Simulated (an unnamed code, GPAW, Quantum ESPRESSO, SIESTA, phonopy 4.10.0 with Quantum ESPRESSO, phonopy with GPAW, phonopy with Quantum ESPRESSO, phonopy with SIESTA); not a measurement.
## CO2 (Cmce): zone-centre modes from displaced atoms

Aim: the zone-centre modes of CO2 (Cmce) from the forces on displaced atoms, in more than one program.

Method: DFT LDA, scalar-relativistic, plane waves, PseudoDojo norm-conserving pseudopotentials (first level), in Quantum ESPRESSO 7.5.

### 1. The structure

Symmetry: Cmce, No. 64, orthorhombic system. Conventional cell: a = 5.272 Å, b = 4.775 Å, c = 6.587 Å, α = 90.00°, β = 90.00°, γ = 90.00°. C has 2 O at 1.17 Å nearest. Nearest to O lie 1 C at 1.17 Å. Farther neighbours and most contacts between anions are not listed.

### 2. A probe with smearing

A cheap run with smearing and empty bands tells whether the crystal has a gap, which sets the smearing width and the k meshes later on.

This step: DFT LDA, scalar-relativistic, plane waves, PAW; PAW set soft_1 (unnamed code).

input.yaml reads:

```yaml
crystal:
  lattice:
    - [2.63591123, -2.38737812, 0.0]
    - [2.63591123, 2.38737812, 0.0]
    - [0.0, 0.0, 6.58717491]
  atoms:
    - { symbol: C, position: [0.0, 0.0, 0.0] }
    - { symbol: C, position: [0.5, 0.5, 0.5] }
    - { symbol: O, position: [0.80650857, 0.19349143, 0.89184339] }
    - { symbol: O, position: [0.19349143, 0.80650857, 0.10815661] }
    - { symbol: O, position: [0.69349143, 0.30650857, 0.39184339] }
    - { symbol: O, position: [0.30650857, 0.69349143, 0.60815661] }
kpoints:
  mp_grid: { grid: [6, 6, 4] }
hamiltonian:
  xc: lda
  pseudopotentials: { kind: paw, paw: { folder: soft_1 }, xc_functional: pbe }
scf:
  occupations: { method: gaussian, width: 0.1 }
output:
  forces: true
  stress: true
  eigenvalues: true
```

Started as:

```console
dft run input.yaml --threads 4 --pin off --max-ram 9216MiB --backend cpu --events-out ev --progress --plain --runs-dir out
```

Numbers of over 12 decimals in the logs are rounded to 6 here.

Output:

```text
Engine: dft, x86_64-unknown-linux-gnu
Pseudopotentials: kind: paw
Pseudopotential: C, paw, valence charge 4, recommended cutoff 420 eV (normal), soft_1/C.paw
Pseudopotential: O, paw, valence charge 6, recommended cutoff 420 eV (normal), soft_1/O.paw
Functional definition: SPW92
  exchange = slater_x
  correlation = pw_c
Crystal: 6 atoms, lattice volume = 82.905 Å³
Basis set: ecut = 420 eV, 1601 PW (Γ)
Bands: 22, of which v1, the nominal top of the filled ones, is band 16 counted from 1 (15 counted from 0)
Symmetry: 8 space group operations
Space group: Cmce (ITA 64), of the structure as read, at distance tolerance 4.4e-5 Å
k-points: 39 of 144
Non-local potential: C, projectors of the file, l = 0: 2, l = 1: 2, l = 2: 1
Non-local potential: O, projectors of the file, l = 0: 2, l = 1: 2, l = 2: 1
PAW form: soft (Blöchl's): semilocal exchange-correlation on the pseudo side does not see the compensation charge
[...]
--- Forces (eV/Å), atoms counted from 1 ---
  atom   1  C     -0.00000000     0.00000000     0.00000000
  atom   2  C      0.00000000     0.00000000     0.00000000
  atom   3  O      0.00000000    -0.47666043     0.38301317
  atom   4  O      0.00000000     0.47666043    -0.38301317
  atom   5  O      0.00000000     0.47666043     0.38301317
  atom   6  O      0.00000000    -0.47666043    -0.38301317
  max |Σ_I F_I| component: 5.55e-17 eV/Å
--- Stress (GPa, compression-positive) ---
       -0.978472       0.000000      -0.000000
        0.000000      -4.388106      -0.000000
       -0.000000      -0.000000      -3.301186
  P = ⅓ Tr σ = -2.8893 GPa (-28.893 kbar)
--- Band table (eV; the first three rows and the last of 39) ---
  k-point 0: bands = [... 12 lower, -2.7659, -2.7259, -2.3938, -2.3426, 4.5627, 5.2103, 5.7690, 5.9109]
  k-point 1: bands = [... 12 lower, -2.7122, -2.6641, -2.4495, -2.3890, 4.8459, 5.3064, 5.8001, 5.9407]
  k-point 2: bands = [... 12 lower, -2.5820, -2.5820, -2.5197, -2.5197, 5.5461, 5.5461, 5.6445, 5.6445]
  k-point 38: bands = [... 12 lower, -2.4653, -2.4653, -2.0818, -2.0818, 6.4715, 6.4715, 7.0110, 7.0110]
[key lines of the parts left out:]
SCF converged after 8 iterations
Free energy (F): -2704.035065 eV
Fermi energy:    1.398108 eV
```

It took 1.6 s on 4 threads of Intel Xeon at 2.70GHz, shared host; peak memory 0.38 GiB; 4.8 s of CPU time.

Worked out from the results:

| Quantity | Value |
| --- | --- |
| pressure | -2.889 GPa |
| gap on the k-mesh | 6.329 eV |
| volume per atom | 13.82 Å³ |

A gap of 6.3 eV opens on this mesh, so the crystal is taken as an insulator; the start stands at -2.9 GPa.

### 3. Relaxing the cell, Quantum ESPRESSO LDA

A level has its own equilibrium cell, which is sought here; levels that aren't relaxed below take the first one's cell. Plane waves with PseudoDojo NC potentials: the basis doesn't move with the atoms and converges with the cutoff.

This step: DFT LDA, scalar-relativistic, plane waves, PseudoDojo norm-conserving pseudopotentials (Quantum ESPRESSO 7.5).

relax.py reads:

```python
import os
import numpy as np
from ase.io import read, write
from ase.calculators.espresso import Espresso, EspressoProfile
from ase.constraints import FixSymmetry
from ase.optimize import BFGS
from ase.filters import FrechetCellFilter

def calculator(label):
    return Espresso(profile=EspressoProfile(command='mpirun -n 4 pw.x -nk 4', pseudo_dir=os.path.abspath('pseudo')), directory=label,
                    pseudopotentials={'C': 'C.upf', 'O': 'O.upf'}, kpts=(6, 6, 4),
                    input_data=dict(ecutwfc=88.0, ecutrho=352.0, occupations='smearing', smearing='gaussian', degauss=0.002, conv_thr=1e-10,
                                    mixing_beta=0.7, electron_maxstep=200, tprnfor=True, tstress=True))

atoms = read('POSCAR')
atoms.set_constraint(FixSymmetry(atoms, symprec=1e-3))
atoms.calc = calculator('relax')
opt = BFGS(FrechetCellFilter(atoms), trajectory='relax.traj')
if not opt.run(fmax=0.002, steps=80):
    raise RuntimeError('relaxation not converged')
print('cell', atoms.cell.cellpar().round(4), 'volume per atom', round(atoms.get_volume() / len(atoms), 4))
```

POSCAR reads:

```
C  O 
 1.0000000000000000
     2.6359112300000000   -2.3873781200000002    0.0000000000000000
     2.6359112300000000    2.3873781200000002    0.0000000000000000
     0.0000000000000000    0.0000000000000000    6.5871749099999999
 C   O  
   2   4
Direct
  0.0000000000000000  0.0000000000000000  0.0000000000000000
  0.5000000000000000  0.5000000000000000  0.5000000000000000
  0.8065085700000000  0.1934914300000000  0.8918433900000001
  0.1934914299999999  0.8065085700000001  0.1081566100000000
  0.6934914299999999  0.3065085700000000  0.3918433900000001
  0.3065085699999999  0.6934914300000000  0.6081566100000000
```

Started as:

```console
python relax.py
```

Output:

```text
[banners, grids, parts of the stress and lines that vanish by symmetry left out]
[clock times left out]
Step          Energy          fmax
BFGS:    0    -2123.224045        0.514730
BFGS:    1    -2123.227749        0.355982
BFGS:    2    -2123.230128        0.108614
BFGS:    3    -2123.230595        0.116176
[...]
BFGS:   19    -2123.270589        0.006048
BFGS:   20    -2123.270590        0.001736
cell [ 3.4569  3.4569  6.196  90.     90.     84.0862] volume per atom 12.2747
```

Hardware: 4 MPI ranks.

Relaxation path:

```csv
step,energy less that of the first step (eV),largest force (eV/Å),volume (Å³)
1,0.0000,0.5147,82.91
2,-0.0037,0.3562,82.77
3,-0.0061,0.0274,82.76
4,-0.0066,0.0130,82.70
5,-0.0160,0.3765,80.93
6,-0.0269,0.6032,78.21
7,-0.0383,0.5866,74.52
8,-0.0438,0.2877,73.41
9,-0.0454,0.0127,73.55
10,-0.0455,0.0122,73.56
11,-0.0459,0.0117,73.46
12,-0.0459,0.0046,73.45
13,-0.0459,0.0069,73.44
14,-0.0459,0.0181,73.42
15,-0.0460,0.0356,73.40
16,-0.0461,0.0583,73.39
17,-0.0462,0.0754,73.41
18,-0.0464,0.0599,73.50
19,-0.0465,0.0247,73.61
20,-0.0465,0.0063,73.65
21,-0.0465,0.0006,73.65
```

```csv
"conventional cell, symmetrised",before,after,change
a (Å),5.272,5.134,-2.6 %
b (Å),4.775,4.630,-3.0 %
c (Å),6.587,6.196,-5.9 %
volume (Å³/atom),13.82,12.27,-11.2 %
```

The atoms that moved most (Å, as changes of fractional coordinates times the final cell):

```csv
atom,dx,dy,dz,length
O3,0.000,0.049,-0.004,0.050
O4,0.000,-0.049,0.004,0.050
O5,0.000,-0.049,-0.004,0.050
O6,0.000,0.049,0.004,0.050
```

The relaxed structure:

```
C O
1.0
     2.56721   -2.31503    0.00000
     2.56721    2.31503    0.00000
     0.00000    0.00000    6.19604
C O
2 4
Direct
  0.00000 0.00000 0.00000
  0.50000 0.50000 0.50000
  0.79585 0.20415 0.89123
  0.20415 0.79585 0.10877
  0.70415 0.29585 0.39123
  0.29585 0.70415 0.60877
```

Worked out from the results:

- volume per atom: 12.27 Å³

The cutoff is raised for this step, since the stress converges more slowly than the forces and a low one would shrink the cell.

### 4. Displaced cells, Quantum ESPRESSO LDA (own cell)

At the zone centre all cells move alike, so single atoms of the unit cell are moved, by 0.03 Å along the few directions that symmetry leaves unlike.

forces.py reads:

```python
import os
import numpy as np
from ase.io import read, write
from ase.calculators.espresso import Espresso, EspressoProfile
from glob import glob

def calculator(label):
    return Espresso(profile=EspressoProfile(command='mpirun -n 4 pw.x -nk 4', pseudo_dir=os.path.abspath('pseudo')), directory=label,
                    pseudopotentials={'C': 'C.upf', 'O': 'O.upf'}, kpts=(6, 6, 4),
                    input_data=dict(ecutwfc=74.0, ecutrho=296.0, occupations='smearing', smearing='gaussian', degauss=0.002, conv_thr=1e-10,
                                    mixing_beta=0.7, electron_maxstep=200, tprnfor=True, tstress=False))

forces = []
for name in sorted(glob('POSCAR-*')):
    atoms = read(name, format='vasp')
    atoms.calc = calculator(name.replace('POSCAR', 'disp'))
    forces.append(atoms.get_forces())
    print(name, 'energy', round(atoms.get_potential_energy(), 6), 'eV  largest force', round(float(abs(forces[-1]).max()), 5), 'eV/A', flush=True)
np.save('forces.npy', np.array(forces))
```

POSCAR reads:

```
C  O 
 1.0000000000000000
     2.5672147999999999   -2.3150282000000000    0.0000000000000000
     2.5672147999999999    2.3150282000000000    0.0000000000000000
     0.0000000000000000    0.0000000000000000    6.1960392000000004
 C   O  
   2   4
Direct
  0.0000000000000000  0.0000000000000000  0.0000000000000000
  0.5000000000000000  0.5000000000000000  0.5000000000000000
  0.7958478000000000  0.2041522000000000  0.8912270000000000
  0.2041522000000000  0.7958478000000000  0.1087730000000000
  0.7041522000000000  0.2958478000000000  0.3912270000000000
  0.2958478000000000  0.7041522000000000  0.6087730000000000
```

displace.py reads:

```python
import phonopy
from phonopy.interface.calculator import read_crystal_structure, write_supercells_with_displacements

cell, info = read_crystal_structure('POSCAR', interface_mode='vasp')
ph = phonopy.Phonopy(cell, supercell_matrix=[1, 1, 1], primitive_matrix='P')
ph.generate_displacements(distance=0.03)
write_supercells_with_displacements('vasp', ph.supercell, ph.supercells_with_displacements)
ph.save('phonopy_disp.yaml')
print(len(ph.supercells_with_displacements), 'displaced supercells of', len(ph.supercell), 'atoms')
```

Started as:

```console
python displace.py
python forces.py
```

Output:

```text
POSCAR-001 energy -2123.213495 eV  largest force 2.47745 eV/A
POSCAR-002 energy -2123.209529 eV  largest force 2.41989 eV/A
POSCAR-003 energy -2123.226925 eV  largest force 1.38785 eV/A
POSCAR-004 energy -2123.227237 eV  largest force 1.28776 eV/A
POSCAR-005 energy -2123.224819 eV  largest force 1.44195 eV/A
POSCAR-006 energy -2123.225349 eV  largest force 1.26701 eV/A
```

Hardware: 4 MPI ranks.

The largest force components lie between 1.3 and 2.5 eV/Å.

### 5. From forces to phonons, Quantum ESPRESSO LDA (own cell)

Forces over shifts give the constants, symmetry fills in the rest, and the drift of the forces is removed so that the acoustic modes vanish at Γ.

phonons.py reads:

```python
import numpy as np
import phonopy

ph = phonopy.load('phonopy_disp.yaml', produce_fc=False, is_nac=False)
f = np.load('forces.npy')
ph.forces = f - f.mean(axis=1, keepdims=True)
ph.produce_force_constants()
ph.symmetrize_force_constants()
ph.run_qpoints([[0, 0, 0]])
print('THz', np.round(ph.qpoints.frequencies[0], 3))
ph.set_irreps([0, 0, 0], degeneracy_tolerance=0.05)
ph.show_irreps()
```

Started as:

```console
python phonons.py
```

Output:

```text
THz [-0.    -0.     0.     1.972  3.483  3.919  3.965  4.571  4.762  5.119
 18.473 18.531 18.605 18.704 40.533 40.539 70.749 71.799]

-------------------------------
  Irreducible representations
-------------------------------
q-point: [0. 0. 0.]
Point group: mmm
Point group at q-point: mmm

Original rotation matrices:

     1         2         3         4         5         6
 --------  --------  --------  --------  --------  --------
  1  0  0  -1  0  0  -1  0  0   1  0  0   0  1  0   0 -1  0
  0  1  0   0 -1  0   0 -1  0   0  1  0   1  0  0  -1  0  0
  0  0  1   0  0 -1   0  0  1   0  0 -1   0  0 -1   0  0  1

     7         8
 --------  --------
  0 -1  0   0  1  0
 -1  0  0   1  0  0
  0  0 -1   0  0  1

Transformation matrix:

 0.500  0.500  0.000
-0.500  0.500  0.000
 0.000  0.000  1.000

Rotation matrices after transformation matrix:

     E         i        C2       sgxy       C2x      sgyz
 --------  --------  --------  --------  --------  --------
  1  0  0  -1  0  0  -1  0  0   1  0  0   1  0  0  -1  0  0
  0  1  0   0 -1  0   0 -1  0   0  1  0   0 -1  0   0  1  0
  0  0  1   0  0 -1   0  0  1   0  0 -1   0  0 -1   0  0  1

    C2y      sgxz
 --------  --------
 -1  0  0   1  0  0
  0  1  0   0 -1  0
  0  0 -1   0  0  1

Character table:

  1 (  -0.000): Not found. Try adjusting tolerance value in IRREPS.
    ( 3,   0.0) ( 3, 180.0) ( 1, 180.0) ( 1,   0.0) ( 1, 180.0) ( 1,   0.0)
    ( 1, 180.0) ( 1,   0.0)

  4 (   1.972): Au
    ( 1,   0.0) ( 1, 180.0) ( 1,   0.0) ( 1, 180.0) ( 1,   0.0) ( 1, 180.0)
    ( 1,   0.0) ( 1, 180.0)

  5 (   3.483): B1u
    ( 1,   0.0) ( 1, 180.0) ( 1,   0.0) ( 1, 180.0) ( 1, 180.0) ( 1,   0.0)
    ( 1, 180.0) ( 1,   0.0)

  6 (   3.919): Not found. Try adjusting tolerance value in IRREPS.
    ( 2,   0.0) ( 0,   0.0) ( 0,   0.0) ( 2,   0.0) ( 0,   0.0) ( 2,   0.0)
    ( 2,   0.0) ( 0,   0.0)

  8 (   4.571): B1g
    ( 1,   0.0) ( 1,   0.0) ( 1,   0.0) ( 1,   0.0) ( 1, 180.0) ( 1, 180.0)
    ( 1, 180.0) ( 1, 180.0)

  9 (   4.762): B3g
    ( 1,   0.0) ( 1,   0.0) ( 1, 180.0) ( 1, 180.0) ( 1,   0.0) ( 1,   0.0)
    ( 1, 180.0) ( 1, 180.0)

 10 (   5.119): B2g
    ( 1,   0.0) ( 1,   0.0) ( 1, 180.0) ( 1, 180.0) ( 1, 180.0) ( 1, 180.0)
    ( 1,   0.0) ( 1,   0.0)

 11 (  18.473): B3u
    ( 1,   0.0) ( 1, 180.0) ( 1, 180.0) ( 1,   0.0) ( 1,   0.0) ( 1, 180.0)
    ( 1, 180.0) ( 1,   0.0)

 12 (  18.531): B2u
    ( 1,   0.0) ( 1, 180.0) ( 1, 180.0) ( 1,   0.0) ( 1, 180.0) ( 1,   0.0)
    ( 1,   0.0) ( 1, 180.0)

 13 (  18.605): B1u
    ( 1,   0.0) ( 1, 180.0) ( 1,   0.0) ( 1, 180.0) ( 1, 180.0) ( 1,   0.0)
    ( 1, 180.0) ( 1,   0.0)

 14 (  18.704): Au
    ( 1,   0.0) ( 1, 180.0) ( 1,   0.0) ( 1, 180.0) ( 1,   0.0) ( 1, 180.0)
    ( 1,   0.0) ( 1, 180.0)

 15 (  40.533): Not found. Try adjusting tolerance value in IRREPS.
    ( 2,   0.0) ( 2,   0.0) ( 0,   0.0) ( 0,   0.0) ( 2,   0.0) ( 2,   0.0)
    ( 0,   0.0) ( 0,   0.0)

 17 (  70.749): B1u
    ( 1,   0.0) ( 1, 180.0) ( 1,   0.0) ( 1, 180.0) ( 1, 180.0) ( 1,   0.0)
    ( 1, 180.0) ( 1,   0.0)

 18 (  71.799): B2u
    ( 1,   0.0) ( 1, 180.0) ( 1, 180.0) ( 1,   0.0) ( 1, 180.0) ( 1,   0.0)
    ( 1,   0.0) ( 1, 180.0)
```

Worked out from the results:

```yaml
highest_optical_zone_centre_mode_no_lo_to_term: 2395 cm⁻¹
lowest_optical_zone_centre_mode: 65.77 cm⁻¹
```

No LO-TO term; unit eigenvectors of the mass-weighted matrix. The modes at Γ (shares of kinetic energy by element, %):

```csv
mode,frequency (cm⁻¹),C %,O %
1,0.0,27,73
2,0.0,27,73
3,0.0,27,73
4,65.8,27,73
5,116.2,27,73
6,130.7,28,72
7,132.3,0,100
8,152.5,0,100
9,158.8,0,100
10,170.7,0,100
11,616.2,73,27
12,618.1,72,28
13,620.6,73,27
14,623.9,73,27
15,1352.0,0,100
16,1352.2,0,100
17,2359.9,73,27
18,2394.9,73,27
```

Displacements in mode 4 (65.8 cm⁻¹), the largest set to 1:
```
C1  -0.99  0.00  0.00
C2   0.99  0.00  0.00
O3  -1.00  0.00  0.00
O4  -1.00  0.00  0.00
O5   1.00  0.00  0.00
O6   1.00  0.00  0.00
```

Displacements in mode 6 (130.7 cm⁻¹), the largest set to 1:
```
C1   0.00 -0.01 -1.00
C2   0.00 -0.01  1.00
O3   0.00  0.00 -0.98
O4   0.00  0.00 -0.98
O5   0.00  0.00  0.98
O6   0.00  0.00  0.98
```

The lowest optical mode at Γ lies at 66 cm⁻¹.

### 6. The level's own cell, GPAW LDA

A level has its own equilibrium cell, which is sought here; levels that aren't relaxed below take the first one's cell. Plane waves don't move with the atoms and converge with the cutoff; the PAW setups add fixed atomic parts.

This step: DFT LDA, scalar-relativistic, plane waves, GPAW PAW setups (GPAW 26.7.0).

relax.py reads:

```python
import os
import numpy as np
from ase.io import read, write
from gpaw import GPAW, PW, FermiDirac
from ase.constraints import FixSymmetry
from ase.optimize import BFGS
from ase.filters import FrechetCellFilter

def calculator(label):
    return GPAW(mode=PW(850), xc='LDA', kpts={'size': (6, 6, 4), 'gamma': True}, occupations=FermiDirac(0.01),
                convergence={'forces': 1e-4, 'density': 1e-7}, maxiter=200, txt=label + '.txt')

atoms = read('POSCAR')
atoms.set_constraint(FixSymmetry(atoms, symprec=1e-3))
atoms.calc = calculator('relax')
opt = BFGS(FrechetCellFilter(atoms), trajectory='relax.traj')
if not opt.run(fmax=0.002, steps=80):
    raise RuntimeError('relaxation not converged')
print('cell', atoms.cell.cellpar().round(4), 'volume per atom', round(atoms.get_volume() / len(atoms), 4))
```

POSCAR is that of step 4.

Started as:

```console
mpirun -n 4 gpaw python relax.py
```

Output:

```text
[clock times left out]
Step          Energy          fmax
BFGS:    0      -51.166004        0.213860
BFGS:    1      -51.166465        0.145682
BFGS:    2      -51.166850        0.005366
BFGS:    3      -51.166848        0.005340
BFGS:    4      -51.166796        0.014135
BFGS:    5      -51.166721        0.019506
BFGS:    6      -51.166617        0.014505
BFGS:    7      -51.166609        0.004747
BFGS:    8      -51.166611        0.001638
cell [ 3.4524  3.4524  6.1908 90.     90.     84.1438] volume per atom 12.2338
cell [ 3.4524  3.4524  6.1908 90.     90.     84.1438] volume per atom 12.2338
cell [ 3.4524  3.4524  6.1908 90.     90.     84.1438] volume per atom 12.2338
cell [ 3.4524  3.4524  6.1908 90.     90.     84.1438] volume per atom 12.2338
```

Relaxation path:

```csv
step,energy less that of the first step (eV),largest force (eV/Å),volume (Å³)
1,0.0000,0.2139,73.65
2,-0.0005,0.1457,73.67
3,-0.0008,0.0010,73.66
4,-0.0008,0.0011,73.66
5,-0.0008,0.0141,73.61
6,-0.0007,0.0195,73.53
7,-0.0006,0.0145,73.43
8,-0.0006,0.0048,73.40
9,-0.0006,0.0006,73.40
```

```csv
"conventional cell, symmetrised",before,after,change
a (Å),5.134,5.125,-0.2 %
b (Å),4.630,4.627,-0.1 %
c (Å),6.196,6.191,-0.1 %
volume (Å³/atom),12.27,12.23,-0.3 %
```

Final coordinates:

```
C O
1.0
     2.56272   -2.31331    0.00000
     2.56272    2.31331    0.00000
     0.00000    0.00000    6.19085
C O
2 4
Direct
  0.00000 0.00000 0.00000
  0.50000 0.50000 0.50000
  0.79557 0.20443 0.89074
  0.20443 0.79557 0.10926
  0.70443 0.29557 0.39074
  0.29557 0.70443 0.60926
```

Worked out from the results:

* volume per atom: 12.23 Å³

Its volume is 0.3 % below that of the first level. The cutoff is raised for this step, since the stress converges more slowly than the forces and a low one would shrink the cell.

### 7. Forces on displaced atoms, GPAW LDA (own cell)

forces.py reads:

```python
import os
import numpy as np
from ase.io import read, write
from gpaw import GPAW, PW, FermiDirac
from glob import glob
from ase.parallel import parprint, world

def calculator(label):
    return GPAW(mode=PW(650), xc='LDA', kpts={'size': (6, 6, 4), 'gamma': True}, occupations=FermiDirac(0.01),
                convergence={'forces': 1e-4, 'density': 1e-7}, maxiter=200, txt=label + '.txt')

forces = []
for name in sorted(glob('POSCAR-*')):
    atoms = read(name, format='vasp')
    atoms.calc = calculator(name.replace('POSCAR', 'disp'))
    forces.append(atoms.get_forces())
    parprint(name, 'energy', round(atoms.get_potential_energy(), 6), 'eV  largest force', round(float(abs(forces[-1]).max()), 5), 'eV/A', flush=True)
if world.rank == 0:
    np.save('forces.npy', np.array(forces))
```

POSCAR reads:

```
C  O 
 1.0000000000000000
     2.5627152000000000   -2.3133087999999997    0.0000000000000000
     2.5627152000000000    2.3133087999999997    0.0000000000000000
     0.0000000000000000    0.0000000000000000    6.1908483999999993
 C   O  
   2   4
Direct
  0.0000000000000000  0.0000000000000000  0.0000000000000000
  0.5000000000000000  0.5000000000000000  0.5000000000000000
  0.7955669000000000  0.2044331000000001  0.8907377000000000
  0.2044331000000001  0.7955669000000000  0.1092623000000001
  0.7044331000000000  0.2955669000000000  0.3907377000000000
  0.2955669000000000  0.7044331000000000  0.6092623000000000
```

displace.py is that of step 4.

Started as:

```console
python displace.py
mpirun -n 4 gpaw python forces.py
```

Output:

```text
POSCAR-001 energy -50.971682 eV  largest force 2.50011 eV/A
POSCAR-002 energy -50.967549 eV  largest force 2.45165 eV/A
POSCAR-003 energy -50.985021 eV  largest force 1.41063 eV/A
POSCAR-004 energy -50.985664 eV  largest force 1.29212 eV/A
POSCAR-005 energy -50.982783 eV  largest force 1.47113 eV/A
POSCAR-006 energy -50.983702 eV  largest force 1.27537 eV/A
```

Hardware: 4 MPI ranks.

Worked out from the results:

- net force left over, by displaced cell: 9.00e-5, 2.00e-5, 9.00e-5, 7.00e-5, 4.00e-5, 1.00e-5 eV/Å

The largest force components lie between 1.3 and 2.5 eV/Å. The forces are taken at 650 eV, well under the cutoff of the relaxation, so they carry a larger basis error.

(Continued in part 2 of 2.)

[Host names and launcher messages were left out of these logs when they were recorded.]

[Logs are printed without paths, hosts, clocks, repeated set-up lines and the standing remarks that a program may print on its own settings, such as how far it seeks lower states.]

[Hosts, paths, dates, database ids (printed as entryN), source tags and the programs' standing remarks are cut or masked in the printed files.]
